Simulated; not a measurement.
# Cost against accuracy in the optics of AlN, part 2 of 2

Settings are changed, step by step, from a base run on AlN.

DFT, PBE, plane-wave PAW, default files, scalar-relativistic, independent-particle optical response without local fields.

So far. Step 5 (Scissors of 1.2 eV): ε∞ goes from 4.73 to 4.28, the least direct gap goes from 4.19 to 5.39 eV, the onset goes from 4.19 to 5.39 eV and the main peak goes from 8.00 to 9.20 eV, in 79 % of the base run's time.

## 6. Scissors of 1.6 eV (continued)

The Im ε has structure finer than the step of the table below, so its rows give means over 0.5 eV, whole bins alone (the curve runs from 0 to 14 eV). Peaks (eV: height): base run 8.00: 8.89, 9.85: 5.22, 11.25: 7.26, 12.75: 6.47; scissors of 1.6 eV 9.60: 8.89, 11.45: 5.22, 12.85: 7.26.

The runs together. The Im ε by photon energy; means over each step:

| photon energy (eV) | base run | scissors of 1.6 eV |
| --- | --- | --- |
| 3.5 | 0 | 0 |
| 4.0 | 0.0365 | 0 |
| 4.5 | 0.580 | 0 |
| 5.0 | 1.19 | 0 |
| 5.5 | 2.90 | 0.00581 |
| 6.0 | 4.13 | 0.458 |
| 6.5 | 5.43 | 0.963 |
| 7.0 | 7.36 | 2.59 |
| 7.5 | 7.65 | 3.89 |
| 8.0 | 8.19 | 5.13 |
| 8.5 | 4.34 | 7.04 |
| 9.0 | 2.87 | 7.62 |
| 9.5 | 4.65 | 8.35 |
| 10.0 | 4.70 | 5.17 |
| 10.5 | 4.33 | 2.72 |
| 11.0 | 5.86 | 4.40 |
| 11.5 | 5.90 | 4.85 |
| 12.0 | 5.70 | 4.17 |
| 12.5 | 5.97 | 5.44 |
| 13.0 | 5.19 | 6.26 |
| 13.5 | 3.35 | 5.52 |

ε∞ goes from 4.73 to 4.15, the least direct gap goes from 4.19 to 5.79 eV, the onset goes from 4.19 to 5.79 eV and the main peak goes from 8.00 to 9.60 eV, in 78 % of the base run's time.

## 7. Scissors of 2 eV

Input file input.yaml:

```yaml
crystal:
  lattice:
    - [0.0, 2.1839935596, 2.1839935596]
    - [2.1839935596, 0.0, 2.1839935596]
    - [2.1839935596, 2.1839935596, 0.0]
  atoms:
    - { symbol: Al, position: [0.0, 0.0, 0.0] }
    - { symbol: "N", position: [0.25, 0.25, 0.25] }
kpoints:
  mp_grid: { grid: [9, 9, 9] }
scf:
  occupations: { method: fixed }
hamiltonian:
  xc: pbe
  pseudopotentials: { kind: paw }
output:
  optics:
    e_range: [0, 14]
    de: 0.05
    sigma: 0.1
    scissors: 2.0
    nscf_kmesh: { grid: [10, 10, 10] }
    bands: { spectra_wanted_up_to: 14 }
```

On the command line:

```bash
> dft run input.yaml --threads 4 --pin off --max-ram 8192MiB --backend cpu --events-out ev --progress --plain --runs-dir out
```

Numbers of over 12 decimals in the logs are rounded to 6 here.

Log:

```text
[...]
Crystal: 2 atoms, lattice volume = 20.835 Å³
Basis set: ecut = 420 eV, 411 PW (Γ)
Bands: 8, of which v1, the nominal top of the filled ones, is band 4 counted from 1 (3 counted from 0)
[...]
k-points: 35 of 729 (time reversal used)
[...]
SCF 1 converged in 6 iterations: F = -924.203489 eV  dr2 = 4.40e-12
[...]
SCF converged after 6 iterations
Free energy (F): -924.203489 eV
[...]
Fermi energy:    6.970758 eV
[...]
(head of the table of spectra)
# eps_inf(xx yy zz) = 4.037333 4.037333 4.037333
# eps_inf_bands = all
# eps_inf_summed_bands(xx yy zz) = 3.949603 3.949603 3.949603
# eps_inf_completed(xx yy zz) = 4.037333 4.037333 4.037333
# k_sum = mesh_cells
# eps2_relative_error = 0.0011
# eps_inf_relative_error = 0.0045
# f_sum_n_eff(xx yy zz) = 5.473660 5.473660 5.473660 of n_electrons = 8.000000
# f_sum_n_eff_momentum_only(xx yy zz) = 6.047629 6.047629 6.047629
# n_bands = 11
# n_bands_set_by = photon_energy
# valid_up_to_ev = 19.175205
# evaluated_top_ev = 39.750000
# all_electron_strengths = true
# band_completion = completed
# lanczos_steps = 7
# wanted_up_to_ev = 14.000000
# change_inside_cells = 0.0003 (estimated)
```

Elapsed: 1.6 s, on 4 threads of Intel Xeon Platinum 8488C (Sapphire Rapids), shared host; peak memory 0.47 GiB; 5.3 s of CPU time.

Read-outs, printed or worked out from the files:

| Property | Result |
| --- | --- |
| electronic dielectric constant ε∞, mean over x, y and z (by symmetry where fewer were run) | 4.037 |
| absorption onset, first axis (α over 10⁴ cm⁻¹, or the direct gap if that lies higher) | 6.186 eV |
| main peak of Im epsilon, first axis | 10.000 eV |
| least direct gap on the mesh | 6.186 eV |
| bands summed | 11 |
| spectra valid up to | 19.18 eV |
| program's estimate of the k-sum error in Im epsilon | 0.11 % |
| electrons in the f-sum | 5.474 |

The Im ε has structure finer than the step of the table below, so its rows give means over 0.25 eV, whole bins alone (the curve runs from 0 to 14 eV). Peaks (eV: height): base run 8.000: 8.89, 9.850: 5.22, 11.250: 7.26, 12.750: 6.47; scissors of 2 eV 10.000: 8.89, 11.850: 5.22, 13.250: 7.26.

The runs together. Im ε against photon energy; means over each step:

| photon energy (eV) | base run | scissors of 2 eV |
| --- | --- | --- |
| 3.75 | 0 | 0 |
| 4.00 | 0.00733 | 0 |
| 4.25 | 0.252 | 0 |
| 4.50 | 0.598 | 0 |
| 4.75 | 0.792 | 0 |
| 5.00 | 1.06 | 0 |
| 5.25 | 2.08 | 0 |
| 5.50 | 2.93 | 0 |
| 5.75 | 3.55 | 0 |
| 6.00 | 4.13 | 0.00733 |
| 6.25 | 4.73 | 0.252 |
| 6.50 | 5.40 | 0.598 |
| 6.75 | 6.31 | 0.792 |
| 7.00 | 7.58 | 1.06 |
| 7.25 | 7.64 | 2.08 |
| 7.50 | 7.60 | 2.93 |
| 7.75 | 8.02 | 3.55 |
| 8.00 | 8.65 | 4.13 |
| 8.25 | 6.49 | 4.73 |
| 8.50 | 4.32 | 5.40 |
| 8.75 | 2.77 | 6.31 |
| 9.00 | 2.70 | 7.58 |
| 9.25 | 3.96 | 7.64 |
| 9.50 | 4.68 | 7.60 |
| 9.75 | 4.97 | 8.02 |
| 10.00 | 4.75 | 8.65 |
| 10.25 | 3.99 | 6.49 |
| 10.50 | 4.31 | 4.32 |
| 10.75 | 4.99 | 2.77 |
| 11.00 | 5.72 | 2.70 |
| 11.25 | 6.93 | 3.96 |
| 11.50 | 5.72 | 4.68 |
| 11.75 | 5.23 | 4.97 |
| 12.00 | 5.72 | 4.75 |
| 12.25 | 5.98 | 3.99 |
| 12.50 | 5.83 | 4.31 |
| 12.75 | 6.32 | 4.99 |
| 13.00 | 5.15 | 5.72 |
| 13.25 | 3.96 | 6.93 |
| 13.50 | 3.32 | 5.72 |
| 13.75 | 2.96 | 5.23 |

ε∞ goes from 4.73 to 4.04, the least direct gap goes from 4.19 to 6.19 eV, the onset goes from 4.19 to 6.19 eV and the main peak goes from 8.00 to 10.00 eV, at about the same cost.

## 8. Runs side by side

Times are for 4 threads of Intel Xeon Platinum 8488C (Sapphire Rapids), shared host. Results by setting:

| no. | run | absorption onset, first axis (α over 10⁴ cm⁻¹, or the direct gap if that lies higher) (eV) | electronic dielectric constant ε∞, mean over x, y and z (by symmetry where fewer were run) | main peak of Im epsilon, first axis (eV) | time | memory (GiB) |
| --- | --- | --- | --- | --- | --- | --- |
| 1 | spectrum | 4.186 | 4.727 | 8.000 | 2.1 s | 0.46 |
| 2 | scissors of 0.4 eV | 4.586 | 4.562 | 8.400 | 1.7 s | 0.47 |
| 3 | scissors of 0.8 eV | 4.986 | 4.413 | 8.800 | 1.8 s | 0.47 |
| 4 | scissors of 1.2 eV | 5.386 | 4.277 | 9.200 | 1.6 s | 0.46 |
| 5 | scissors of 1.6 eV | 5.786 | 4.152 | 9.600 | 1.6 s | 0.45 |
| 6 | scissors of 2 eV | 6.186 | 4.037 | 10.000 | 1.6 s | 0.47 |

## 9. Outcome

- electronic dielectric constant ε∞, mean over x, y and z (by symmetry where fewer were run) (independent particles): 4.73
- absorption onset, first axis (α over 10⁴ cm⁻¹, or the direct gap if that lies higher): 4.19 eV
- main peak of Im epsilon, first axis: 8.00 eV

ε∞ moves most in “scissors of 2 eV” (-15 %), “scissors of 1.6 eV” (-12 %) and “scissors of 1.2 eV” (-10 %). Absorption passes 10⁴ cm⁻¹ from the direct gap on, 4.19 eV, in the ultraviolet, so the visible is passed. Across the runs of step 8 the absorption onset, first axis (α over 10⁴ cm⁻¹, or the direct gap if that lies higher) runs from 4.19 eV (spectrum) to 6.19 eV (scissors of 2 eV). Excitons and phonon-assisted transitions are missing, and so are local fields; PBE gaps are as a rule too small, which pulls the onset down and ε∞ up. In the base run ε includes the program's bounded estimate of what the bands above those summed add.

[Logs are printed without paths, hosts, clocks, repeated set-up lines and the standing remarks that a program may print on its own settings, such as how far it seeks lower states.]

[Hosts, paths, dates, database ids (printed as entryN), source tags and the programs' standing remarks are cut or masked in the printed files.]
